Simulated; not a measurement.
An input for the program (SnPHO3 (Cc)):

```yaml
crystal:
  lattice:
    - [3.53785, -6.1734, 0.0]
    - [3.53785, 6.1734, 0.0]
    - [-2.4064519505, 0.0, 4.0161146174]
  atoms:
    - { symbol: Sn, position: [0.0346348397, 0.7576168482, 0.9413116492] }
    - { symbol: Sn, position: [0.7576168482, 0.0346348397, 0.4413116492] }
    - { symbol: H, position: [0.4125363365, 0.3019608886, 0.896928282] }
    - { symbol: H, position: [0.3019608886, 0.4125363365, 0.396928282] }
    - { symbol: P, position: [0.6386177545, 0.3656956079, 0.108934328] }
    - { symbol: P, position: [0.3656956079, 0.6386177545, 0.608934328] }
    - { symbol: O, position: [0.762687513, 0.6070401173, 0.4190579079] }
    - { symbol: O, position: [0.6070401173, 0.762687513, 0.9190579079] }
    - { symbol: O, position: [0.5656347291, 0.1431609431, 0.173991049] }
    - { symbol: O, position: [0.1431609431, 0.5656347291, 0.673991049] }
    - { symbol: O, position: [0.7922713772, 0.3988630448, 0.916646784] }
    - { symbol: O, position: [0.3988630448, 0.7922713772, 0.416646784] }
kpoints:
  mp_grid: { grid: [2, 2, 4] }
hamiltonian:
  xc: { exchange: pbe, correlation: pbe, exx: { coeff: 0.1 } }
  pseudopotentials: { kind: paw, paw: { folder: soft_1 } }
scf:
  occupations: { method: fixed }
gw:
  n_empty_bands: 731
  ecut_chi: 150.0
  qp_bands: [v4, c4]
  qp_kpoints: band_edges
  screening: { model: contour_deformation }
```

```sh
dft run input.yaml --threads 2 --pin off --max-ram 92160MiB --backend cuda --events-out ev --progress --plain --runs-dir out --devices 1 --max-vram 13GiB
```

Estimate wall time and host memory on 1 × NVIDIA H100 80GB HBM3 (shared by 6 runs) with 2 threads of AMD EPYC 7R13 (Zen 3), shared host.

It took 86 s; on shared hardware allow 43 s to 2.9 min. Peak host memory was 2.4 GiB. The sizes that set the cost: 3423 plane waves a state, 9 irreducible k points, 769 bands summed, 727 plane waves in the screening and 14 SCF cycles.

The screening grows as filled bands × empty bands × pairs of k points, times the square of the screening basis for the matrix.

[Paths, hosts, dates, memory and timing lines, banners, echoed tables and standing remarks are left out of the program output.]

[Logs are printed without paths, hosts, clocks, repeated set-up lines and the standing remarks that a program may print on its own settings, such as how far it seeks lower states.]

[Runs of the session that timed out or met a known fault of the program may be left out.]

[Cells called generated may have been cut or substituted from an entry of the Crystallography Open Database or the Materials Project.]

[Hosts, paths, dates, database ids (printed as entryN), source tags and the programs' standing remarks are cut or masked in the printed files.]
